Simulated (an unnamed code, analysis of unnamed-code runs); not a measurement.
# Hyperfine coupling of Mn2+ on a Ca site in CaF2 (PBE)

Subject: Mn2+ on a Ca site in CaF2. Wanted: its hyperfine coupling, in one set-up (PBE, 24-site cell, PBE lattice, 420 eV, k: the zone centre alone). The model is a cell of 24 host atoms with 1 Ca taken out and 1 Mn put in. The isotropic coupling follows from the spin density at the nucleus, the nuclear g-factor and the total spin.

What was measured. 55Mn, isotropic, printed as —97.8 10^-4 cm^-1: -293.2 MHz, by EPR (“Electronic structure of transition-atom impurities in semiconductors: Substitutional 3d impurities in silicon”, 1983, A. Zunger and U. Lindefelt). The calculation is set beside it at the end.

Method: plane-wave PAW DFT, PBE; relaxation of all atoms of a defect supercell, in the unnamed code.

## Step 1: Set-up

The cell holds 24 atoms: 7 Ca, 16 F and 1 Mn. Cell: a = 7.793 Å, b = 7.793 Å, c = 7.793 Å, α = 60.0°, β = 60.0°, γ = 60.0°. It derives from CaF2 (space group Fm-3m). Nearest the centre at fractional (0.500, 0.500, 0.500): Mn22 at 0.00 Å, F6 at 2.39 Å, F15 at 2.39 Å, F9 at 2.39 Å, F20 at 2.39 Å, F23 at 2.39 Å, F17 at 2.39 Å, F11 at 2.39 Å.

The host's primitive cell comes from a first run (plane-wave PAW DFT, PBE; relaxation of the host's cell and atoms): vectors of 3.896, 3.896 and 3.896 Å. That is 13.94 Å³ an atom, 2.7 % over the diffraction cell's volume. The supercell is built on it.

## Step 2: Relaxation, charge 0

Every later number rests on the structure around the defect, so the atoms are relaxed at the host's lattice first.

relax/input.yaml

```yaml
relax:
  f_tol: 0.02
  max_steps: 80
  escape_saddle: false
crystal:
  lattice:
    - [0.0, 5.51043522, 5.51043522]
    - [5.51043522, 0.0, 5.51043522]
    - [5.51043522, 5.51043522, 0.0]
  atoms:
    - { symbol: Ca, position: [0.0, 0.0, 0.0] }
    - { symbol: F, position: [0.125, 0.125, 0.125] }
    - { symbol: F, position: [0.375, 0.375, 0.375] }
    - { symbol: Ca, position: [0.0, 0.0, 0.5] }
    - { symbol: F, position: [0.125, 0.125, 0.625] }
    - { symbol: F, position: [0.375, 0.375, 0.875] }
    - { symbol: Ca, position: [0.0, 0.5, 0.0] }
    - { symbol: F, position: [0.125, 0.625, 0.125] }
    - { symbol: F, position: [0.375, 0.875, 0.375] }
    - { symbol: Ca, position: [0.0, 0.5, 0.5] }
    - { symbol: F, position: [0.125, 0.625, 0.625] }
    - { symbol: F, position: [0.375, 0.875, 0.875] }
    - { symbol: Ca, position: [0.5, 0.0, 0.0] }
    - { symbol: F, position: [0.625, 0.125, 0.125] }
    - { symbol: F, position: [0.875, 0.375, 0.375] }
    - { symbol: Ca, position: [0.5, 0.0, 0.5] }
    - { symbol: F, position: [0.625, 0.125, 0.625] }
    - { symbol: F, position: [0.875, 0.375, 0.875] }
    - { symbol: Ca, position: [0.5, 0.5, 0.0] }
    - { symbol: F, position: [0.625, 0.625, 0.125] }
    - { symbol: F, position: [0.875, 0.875, 0.375] }
    - { symbol: Mn, position: [0.5, 0.5, 0.5], spin: 5.0 }
    - { symbol: F, position: [0.625, 0.625, 0.625] }
    - { symbol: F, position: [0.875, 0.875, 0.875] }
basis:
  ecutwfc: 420
  xc_grid: 2
hamiltonian:
  xc: pbe
kpoints:
  mp_grid: { grid: [1, 1, 1] }
magnetization:
  spin_polarized: true
  initial_magnetization: 5
  spin_locking: { lock_magnetization: hard }
scf:
  occupations: { method: fermi_dirac, width: 0.01 }
  max_iter: 80
output:
  forces: true
checkpoint:
  write: "../relax.run"
  compress: false
  write_wavefunctions: true
  write_every: 100000
```

Run with:

```bash
> dft run input.yaml --threads 2 --pin off --max-ram 3768MiB --backend cpu --events-out ev --progress --plain --runs-dir out
```

Numbers of over 12 decimals in the logs are rounded to 6 here.

The log of the run:

```text
[... repeated set-up lines and file paths are left out, and long positions are rounded to six places ...]
Engine: dft, x86_64-unknown-linux-gnu
Pseudopotentials: kind: paw
Pseudopotential: Ca, paw, valence charge 10, recommended cutoff 420 eV (normal), Ca.paw
Pseudopotential: F, paw, valence charge 7, recommended cutoff 420 eV (normal), F.paw
Pseudopotential: Mn, paw, valence charge 15, recommended cutoff 420 eV (normal), Mn.paw
Functional definition: PBE
  parameter kappa = 0.804
  parameter beta = 0.066725
  exchange = pbe_x(kappa = kappa, mu = beta*pi^2/3)
  correlation = pbe_c(beta = beta)
Crystal: 24 atoms, lattice volume = 334.648 Å³
Basis set: ecut = 420 eV, 6567 PW (Γ), exchange–correlation on 108×108×108 points (8 copies of the dense FFT grid, shifted against one another)
Bands: 125, of which v1, the nominal top of the filled ones, is band 99 counted from 1 (98 counted from 0)
Symmetry: 48 space group operations
Space group: Fm-3m (ITA 225), of the structure as read, at distance tolerance 6.9e-5 Å
Magnetic group: BNS 225.116 (UNI 1618), of the structure as read, at distance tolerance 6.9e-5 Å
k-points: 1
Non-local potential: Ca, projectors of the file, l = 0: 3, l = 1: 2, l = 2: 2
Non-local potential: F, projectors of the file, l = 0: 2, l = 1: 2, l = 2: 1
Non-local potential: Mn, projectors of the file, l = 0: 3, l = 1: 2, l = 2: 3, l = 3: 1
PAW form: soft (Blöchl's): semilocal exchange-correlation on the pseudo side does not see the compensation charge
PAW one-centre angular grid: Ca, 110 points (default); XC on 64 Gauss nodes
PAW one-centre angular grid: F, 110 points (default); XC on 64 Gauss nodes
PAW one-centre angular grid: Mn, 590 points (default); XC on 64 Gauss nodes
Initial density: superposition of atomic densities (chi_scale 0.1, normalization cell, long waves kept (reshape's long-wave potential 0.06 eV rms))
Starting moments: Σ|m| = 5 μB on 1 of 24 sites
Initial wavefunctions: pseudopotential atomic-orbital guess
Functional: x = pbe(κ = 0.804, μ = 0.219515), c = pbe(β = 0.066725)
SCF iter   1: F=—  HF=-29622.714136 eV  |F-HF|=—  |Δ(HF+E_count)|=         —  Δρ=1.02e-1 (↑8.96e-2 ↓1.02e-1)  dr2=1.16e2  dr2_m=3.89e-1  M=5.000 μB ∫|m|=5.001 μB  β_m=0.30  ethr=3.10e-3  ⟨swp⟩=11.5  Hψ=1437  notcnv=0  defer=4
preconditioner: auto → Resta (q_TF=auto, 2.498 Å⁻¹)  ε∞=4.6  [insulator: Δε(μ)=0.109 eV  Ē_g=14.214 eV  σ=0.010 eV  W_gap=0.99  n_scr=88 (ndim 8)  ℏωp=26.9 eV  f_vac=0.000  D(μ)=1.19/eV (n_scr^D=0)  ε∞_Penn≈4.6]
spin=Collinear: Resta preconditioning applied to the charge; magnetization (m = ρ↑ − ρ↓) channel mixes plain (no charge-response kernel on spin).
SCF iter   2: F=—  HF=-29600.552485 eV  |F-HF|=—  |Δ(HF+E_count)|=    2.22e1  Δρ=3.01e-2 (↑3.01e-2 ↓2.59e-2)  dr2=1.49e1  dr2_m=1.03e-1  M=5.000 μB ∫|m|=5.012 μB  β_m=0.35  ethr=3.10e-3  ⟨swp⟩=4.0  Hψ=530  notcnv=0  defer=43
SCF iter   3: F=—  HF=-29596.592111 eV  |F-HF|=—  |Δ(HF+E_count)|=    3.96e0  Δρ=1.58e-2 (↑1.58e-2 ↓1.44e-2)  dr2=4.84e0  dr2_m=2.53e-2  M=5.000 μB ∫|m|=5.015 μB  β_m=0.60  ethr=3.10e-3  ⟨swp⟩=3.0  Hψ=579  notcnv=0  defer=44
SCF iter   4: F=—  HF=-29594.959127 eV  |F-HF|=—  |Δ(HF+E_count)|=    1.63e0  Δρ=6.68e-3 (↑6.68e-3 ↓5.92e-3)  dr2=4.28e-1  dr2_m=3.69e-3  M=5.000 μB ∫|m|=5.022 μB  β_m=0.66  ethr=2.46e-3  ⟨swp⟩=4.5  Hψ=488  notcnv=0  defer=44
SCF iter   5: F=—  HF=-29594.975180 eV  |F-HF|=—  |Δ(HF+E_count)|=   1.61e-2  Δρ=3.14e-3 (↑2.78e-3 ↓3.14e-3)  dr2=1.10e-1  dr2_m=2.56e-3  M=5.000 μB ∫|m|=5.022 μB  β_m=0.69  ethr=2.17e-4  ⟨swp⟩=3.0  Hψ=480  notcnv=0  defer=44
SCF iter   6: F=—  HF=-29595.000465 eV  |F-HF|=—  |Δ(HF+E_count)|=         —  Δρ=9.48e-4 (↑8.34e-4 ↓9.48e-4)  dr2=1.18e-2  dr2_m=6.63e-4  M=5.000 μB ∫|m|=5.021 μB  β_m=0.69  ethr=5.61e-5  ⟨swp⟩=2.5  Hψ=364  notcnv=0  defer=44
Mixer restart at iter 6: flushing history
SCF iter   7: F=—  HF=-29595.010725 eV  |F-HF|=—  |Δ(HF+E_count)|=   1.03e-2  Δρ=5.99e-4 (↑5.99e-4 ↓4.96e-4)  dr2=3.89e-3  dr2_m=1.21e-4  M=5.000 μB ∫|m|=5.021 μB  β_m=0.85  ethr=5.97e-6  ⟨swp⟩=3.0  Hψ=384  notcnv=0  defer=44
SCF iter   8: F=—  HF=-29595.018235 eV  |F-HF|=—  |Δ(HF+E_count)|=   7.51e-3  Δρ=4.66e-4 (↑4.64e-4 ↓4.66e-4)  dr2=2.22e-3  dr2_m=2.78e-6  M=5.000 μB ∫|m|=5.020 μB  β_m=0.76  ethr=1.98e-6  ⟨swp⟩=3.0  Hψ=460  notcnv=0  defer=44
SCF iter   9: F=—  HF=-29595.019587 eV  |F-HF|=—  |Δ(HF+E_count)|=   1.35e-3  Δρ=8.85e-5 (↑6.82e-5 ↓8.85e-5)  dr2=1.03e-4  dr2_m=6.00e-6  M=5.000 μB ∫|m|=5.020 μB  β_m=0.88  ethr=1.13e-6  ⟨swp⟩=2.5  Hψ=429  notcnv=0  defer=44
SCF iter  10: F=—  HF=-29595.019849 eV  |F-HF|=—  |Δ(HF+E_count)|=   2.61e-4  Δρ=4.50e-5 (↑4.50e-5 ↓2.85e-5)  dr2=9.66e-6  dr2_m=4.53e-7  M=5.000 μB ∫|m|=5.020 μB  β_m=0.93  ethr=5.22e-8  ⟨swp⟩=2.0  Hψ=453  notcnv=0  defer=44
SCF iter  11: F=-29595.019851 eV  HF=-29595.019854 eV  |F-HF|=2.97e-6  |Δ(HF+E_count)|=   5.04e-6  Δρ=2.64e-5 (↑2.64e-5 ↓2.02e-5)  dr2=3.45e-6  dr2_m=2.42e-7  M=5.000 μB ∫|m|=5.020 μB  ethr=4.90e-9  ⟨swp⟩=2.0  Hψ=743  notcnv=0
SCF 1 converged in 11 iterations: F = -29595.019851 eV  dr2 = 3.45e-6
  greatest PAW one-centre occupation: 1.004 electrons in one spin orbital (limit 2), on the Mn atom at site 21 (counted from 0), in its partial waves of l = 1
relax step   1: F+E_penalty+E_count = -29595.01985075 eV  Δ(F+E_penalty+E_count) = +0.000e0 eV  max|allowed force component| = 2.418e-1 eV/Å  Δτ_max = 0.0000 Å  (11 SCF iters, dr2 threshold 1.00e-5 eV, accepted)
[... the SCF cycles and remarks between the steps are left out from here to the last step ...]
relax step   2: F+E_penalty+E_count = -29595.11496119 eV  Δ(F+E_penalty+E_count) = -9.511e-2 eV  max|allowed force component| = 3.518e-2 eV/Å  Δτ_max = 0.0620 Å  (7 SCF iters, dr2 threshold 3.66e-6 eV, accepted)
SCF iter   1: F=—  HF=-29595.117763 eV  |F-HF|=—  |Δ(HF+E_count)|=         —  Δρ=4.52e-4 (↑4.30e-4 ↓4.52e-4)  dr2=9.33e-4  dr2_m=3.32e-6  M=5.000 μB ∫|m|=5.020 μB  β_m=0.65  ethr=4.63e-6  ⟨swp⟩=6.0  Hψ=704  notcnv=0  defer=43
SCF iter   2: F=—  HF=-29595.117540 eV  |F-HF|=—  |Δ(HF+E_count)|=   2.23e-4  Δρ=1.63e-4 (↑1.55e-4 ↓1.63e-4)  dr2=9.93e-5  dr2_m=7.42e-7  M=5.000 μB ∫|m|=5.020 μB  β_m=0.61  ethr=4.74e-7  ⟨swp⟩=2.0  Hψ=374  notcnv=0  defer=43
SCF iter   3: F=—  HF=-29595.117540 eV  |F-HF|=—  |Δ(HF+E_count)|=   5.02e-8  Δρ=3.79e-5 (↑3.79e-5 ↓3.68e-5)  dr2=7.84e-6  dr2_m=3.41e-7  M=5.000 μB ∫|m|=5.020 μB  β_m=0.79  ethr=5.04e-8  ⟨swp⟩=2.0  Hψ=413  notcnv=0  defer=43
SCF iter   4: F=—  HF=-29595.117541 eV  |F-HF|=—  |Δ(HF+E_count)|=   7.58e-7  Δρ=2.01e-5 (↑1.75e-5 ↓2.01e-5)  dr2=3.11e-6  dr2_m=3.63e-8  M=5.000 μB ∫|m|=5.020 μB  β_m=0.69  ethr=3.98e-9  ⟨swp⟩=2.0  Hψ=415  notcnv=0  defer=43
SCF iter   5: F=—  HF=-29595.117540 eV  |F-HF|=—  |Δ(HF+E_count)|=   8.56e-7  Δρ=4.20e-6 (↑4.20e-6 ↓3.39e-6)  dr2=9.42e-8  dr2_m=4.80e-9  M=5.000 μB ∫|m|=5.019 μB  β_m=0.85  ethr=1.58e-9  ⟨swp⟩=2.0  Hψ=415  notcnv=0  defer=43
SCF iter   6: F=-29595.117540 eV  HF=-29595.117540 eV  |F-HF|=1.53e-10  |Δ(HF+E_count)|=   3.82e-8  Δρ=1.08e-6 (↑1.08e-6 ↓6.81e-7)  dr2=3.96e-9  dr2_m=1.30e-9  M=5.000 μB ∫|m|=5.019 μB  ethr=4.78e-11  ⟨swp⟩=1.5  Hψ=798  notcnv=0
SCF 3 converged in 6 iterations: F = -29595.117540 eV  dr2 = 3.96e-9
relax step   3: F+E_penalty+E_count = -29595.11753990 eV  Δ(F+E_penalty+E_count) = -2.579e-3 eV  max|allowed force component| = 1.239e-2 eV/Å  Δτ_max = 0.0091 Å  (6 SCF iters, accepted)
NSCF: frozen V_eff on 1 k-points
the band table was solved once a step of the walk had ended and its energy, with any forces and stress, was formed, with the checks that follow a solve (1152 applications of the Hamiltonian). They found nothing against the state; [...]
SCF converged after 6 iterations
Stability checked in part: among states of this total moment the steps that led to this state did not find it unstable. No probe was made; neither looks for a lower state of another moment (fixed_total_moment; see scf.lower_state_search)
Magnetization: 5.0000 μB (101.0000 up, 96.0000 down)
Absolute magnetization: 5.0196 μB (∫|ρ↑−ρ↓|, with the PAW one-centre terms)
Spin contamination: 0.0041 ħ² per cell (⟨S²⟩ above its minimum at these occupations)
Per-site moments (μB) at R_I (Å): [(-3.371818590490886e-5, 0.990307), (0.000112949, 0.982263), (0.020090, 0.960879), [... 21 left out ...]
Free energy (F): -29595.117540 eV
Harris-Foulkes:  -29595.117540 eV  (|F-HF|=1.53e-10)
Internal energy: -29595.117540 eV  (E = F + TS)
E sigma→0 (E₀):  -29595.117540 eV
Fermi energy:    7.099240 (↑ 7.420360, ↓ 6.038062) eV
--- Per-component energies (eV) ---
  E_band       = -1767.758220
  E_kinetic    = 5558.101852
  E_local      = -16429.989371  (includes V_loc(G=0)·N_el)
  E_nonlocal   = 1873.313159
  E_hartree    = 6021.974452
  E_xc         = -2359.497899
  E_vxc        = -2990.496006  (∫ρ·V_xc dr)
  E_paw        = -10526.930010  (= ΣΔE_a)
  E_vpaw       = -1822.671871  (= ΣTr[D̂ρ^β])
  E_aug_tail   = 0.032806  (compensation charges beyond the density's cutoff)
  E_ewald      = -13732.122528
  E_smearing   = -0.000000  (= −TS)
  E_closure    = -0.000000  (closes the sum)
  Σ components = -29595.117540   (vs F -29595.117540, Δ=0.00e0)
--- Forces (eV/Å), atoms counted from 1 ---
  atom   1  Ca     0.00000000    -0.00000000     0.00000000
  atom   2  F     -0.01238623    -0.01238623    -0.01238623
  atom   3  F      0.00041170     0.00041170     0.00041170
  atom   4  Ca    -0.00000000    -0.00000000    -0.00000000
  atom   5  F      0.01238623     0.01238623    -0.01238623
  atom   6  F     -0.00041170    -0.00041170     0.00041170
  atom   7  Ca    -0.00000000     0.00000000     0.00000000
  atom   8  F      0.01238623    -0.01238623     0.01238623
  atom   9  F     -0.00041170     0.00041170    -0.00041170
  atom  10  Ca    -0.00000000     0.00000000     0.00000000
  atom  11  F     -0.00041170     0.00041170     0.00041170
  atom  12  F      0.01238623    -0.01238623    -0.01238623
  atom  13  Ca    -0.00000000     0.00000000     0.00000000
  atom  14  F     -0.01238623     0.01238623     0.01238623
  atom  15  F      0.00041170    -0.00041170    -0.00041170
  atom  16  Ca    -0.00000000     0.00000000    -0.00000000
  atom  17  F      0.00041170    -0.00041170     0.00041170
  atom  18  F     -0.01238623     0.01238623    -0.01238623
  atom  19  Ca     0.00000000    -0.00000000     0.00000000
  atom  20  F      0.00041170     0.00041170    -0.00041170
  atom  21  F     -0.01238623    -0.01238623     0.01238623
  atom  22  Mn     0.00000000     0.00000000     0.00000000
  atom  23  F     -0.00041170    -0.00041170    -0.00041170
  atom  24  F      0.01238623     0.01238623     0.01238623
  max |Σ_I F_I| component: 6.94e-18 eV/Å
--- Band table (eV) ---
  k-point 0 ↑: bands = ["-74.7041", "-43.4578", "-43.4578", "-43.4578", [... 117 left out ...] "12.8199", "12.9655", "13.4380", "13.5298"]
  k-point 0 ↓: bands = ["-69.5858", "-38.4350", "-38.4350", "-38.4350", [... 117 left out ...] "12.8581", "12.9662", "13.4487", "13.6050"]
--- Relaxed structure (3 steps of the walk, 3 accepted, 0 SCFs on fresh bases) ---
  F+E_penalty+E_count = -29595.11753990 eV   max|allowed force component| = 1.239e-2 eV/Å
  atoms:
    - { symbol: Ca, position: [0, 0, 0] }
    - { symbol: F, position: [0.125768, 0.125768, 0.125768] }
    - { symbol: F, position: [0.377969, 0.377969, 0.377969] }
    - { symbol: Ca, position: [0, 0, 0.5] }
    - { symbol: F, position: [0.125768, 0.125768, 0.622697] }
    - { symbol: F, position: [0.377969, 0.377969, 0.866092] }
    - { symbol: Ca, position: [0.0, 0.5, 0.0] }
    - { symbol: F, position: [0.125768, 0.622697, 0.125768] }
    - { symbol: F, position: [0.377969, 0.866092, 0.377969] }
    - { symbol: Ca, position: [0.0, 0.5, 0.5] }
    - { symbol: F, position: [0.133908, 0.622031, 0.622031] }
    - { symbol: F, position: [0.377303, 0.874232, 0.874232] }
    - { symbol: Ca, position: [0.5, 0.0, 0.0] }
    - { symbol: F, position: [0.622697, 0.125768, 0.125768] }
    - { symbol: F, position: [0.866092, 0.377969, 0.377969] }
    - { symbol: Ca, position: [0.5, 0.0, 0.5] }
    - { symbol: F, position: [0.622031, 0.133908, 0.622031] }
    - { symbol: F, position: [0.874232, 0.377303, 0.874232] }
    - { symbol: Ca, position: [0.5, 0.5, 0.0] }
    - { symbol: F, position: [0.622031, 0.622031, 0.133908] }
    - { symbol: F, position: [0.874232, 0.874232, 0.377303] }
    - { symbol: Mn, position: [0.5, 0.5, 0.5] }
    - { symbol: F, position: [0.622031, 0.622031, 0.622031] }
    - { symbol: F, position: [0.874232, 0.874232, 0.874232] }
```

The job ended after 9.3 s (2 threads of Intel Xeon 6975P-C (Granite Rapids), shared host; peak memory 0.63 GiB; 12 s of CPU time).

The run converged, but on settings that a careful run would not use, so its numbers are not the defect's.

## Step 3: Contact spin densities

The relaxed structure is kept, and the final numbers are taken at the final level and k-points.

This step: plane-wave PAW DFT, PBE; single point of a defect supercell.

point/input.yaml

```yaml
crystal:
  lattice:
    - [0.0, 5.51043522, 5.51043522]
    - [5.51043522, 0.0, 5.51043522]
    - [5.51043522, 5.51043522, 0.0]
  atoms:
    - { symbol: Ca, position: [0.0, 0.0, 0.0] }
    - { symbol: F, position: [0.125767822, 0.125767822, 0.125767822] }
    - { symbol: F, position: [0.377969491, 0.377969491, 0.377969491] }
    - { symbol: Ca, position: [0.0, 0.0, 0.5] }
    - { symbol: F, position: [0.125767822, 0.125767822, 0.622696533] }
    - { symbol: F, position: [0.377969491, 0.377969491, 0.866091527] }
    - { symbol: Ca, position: [0.0, 0.5, 0.0] }
    - { symbol: F, position: [0.125767822, 0.622696533, 0.125767822] }
    - { symbol: F, position: [0.377969491, 0.866091527, 0.377969491] }
    - { symbol: Ca, position: [0.0, 0.5, 0.5] }
    - { symbol: F, position: [0.133908473, 0.622030509, 0.622030509] }
    - { symbol: F, position: [0.377303467, 0.874232178, 0.874232178] }
    - { symbol: Ca, position: [0.5, 0.0, 0.0] }
    - { symbol: F, position: [0.622696533, 0.125767822, 0.125767822] }
    - { symbol: F, position: [0.866091527, 0.377969491, 0.377969491] }
    - { symbol: Ca, position: [0.5, 0.0, 0.5] }
    - { symbol: F, position: [0.622030509, 0.133908473, 0.622030509] }
    - { symbol: F, position: [0.874232178, 0.377303467, 0.874232178] }
    - { symbol: Ca, position: [0.5, 0.5, 0.0] }
    - { symbol: F, position: [0.622030509, 0.622030509, 0.133908473] }
    - { symbol: F, position: [0.874232178, 0.874232178, 0.377303467] }
    - { symbol: Mn, position: [0.5, 0.5, 0.5], spin: 5.0 }
    - { symbol: F, position: [0.622030509, 0.622030509, 0.622030509] }
    - { symbol: F, position: [0.874232178, 0.874232178, 0.874232178] }
basis:
  ecutwfc: 420
  xc_grid: 2
hamiltonian:
  xc: pbe
kpoints:
  mp_grid: { grid: [1, 1, 1] }
magnetization:
  spin_polarized: true
  initial_magnetization: 5
  spin_locking: { lock_magnetization: hard }
scf:
  occupations: { method: fermi_dirac, width: 0.01 }
  max_iter: 80
output:
  forces: true
  efg: {}
  eigenvalues: true
checkpoint:
  read: "../relax.run"
```

The log of the run:

```text
[...]
Crystal: 24 atoms, lattice volume = 334.648 Å³
Basis set: ecut = 420 eV, 6567 PW (Γ), exchange–correlation on 108×108×108 points (8 copies of the dense FFT grid, shifted against one another)
Bands: 125, of which v1, the nominal top of the filled ones, is band 99 counted from 1 (98 counted from 0)
[... 1 set-up line as in the run before ...]
[...]
k-points: 1
[...]
Starting moments: Σ|m| = 5 μB on 1 of 24 sites; this step starts from the density that it was given
[...]
SCF iter   1: F=—  HF=-29595.117540 eV  |F-HF|=—  |Δ(HF+E_count)|=         —  Δρ=1.08e-6 (↑1.08e-6 ↓6.82e-7)  dr2=3.98e-9  dr2_m=1.30e-9  M=5.000 μB ∫|m|=5.019 μB  β_m=0.30  ethr=6.36e-12  ⟨swp⟩=4.5  Hψ=625  notcnv=0
[...]
atom   9  F  V_zz =    +2.161835   η = 0.0000   by run symmetry: allowed
[...]
atom  11  F  V_zz =    +2.161835   η = 0.0000   by run symmetry: allowed
[...]
atom  15  F  V_zz =    +2.161835   η = 0.0000   by run symmetry: allowed
[...]
atom  17  F  V_zz =    +2.161835   η = 0.0000   by run symmetry: allowed
[...]
atom  20  F  V_zz =    +2.161835   η = 0.0000   by run symmetry: allowed
[...]
atom  22  Mn V_zz =    +0.000000   η = 0.0000   by run symmetry: forbidden
[...]
atom  23  F  V_zz =    +2.161835   η = 0.0000   by run symmetry: allowed
[...]
--- Band table (eV) ---
[...]
[key lines of the parts left out:]
SCF converged after 2 iterations
Magnetization: 5.0000 μB (101.0000 up, 96.0000 down)
Free energy (F): -29595.117540 eV
Fermi energy:    7.099221 (↑ 7.420351, ↓ 6.038052) eV
```

Wall time 3.1 s (2 threads); peak memory 0.57 GiB.

The run converged, but on settings that a careful run would not use, so its numbers are not the defect's.

## Step 4: Outcome

This set-up is not sound: the zone centre alone in a small cell. For the record: 55Mn, isotropic: computed -173.8 MHz, measured -293.2 MHz; 119.4 MHz (41 %) smaller in size than the measurement.

[Logs are printed without paths, hosts, clocks, repeated set-up lines and the standing remarks that a program may print on its own settings, such as how far it seeks lower states.]

[Hosts, paths, dates, database ids (printed as entryN), source tags and the programs' standing remarks are cut or masked in the printed files.]

[For some hosts the program warned that the k-mesh of the response run may be too coarse for force constants and the static dielectric constant; such warnings are not shown here.]
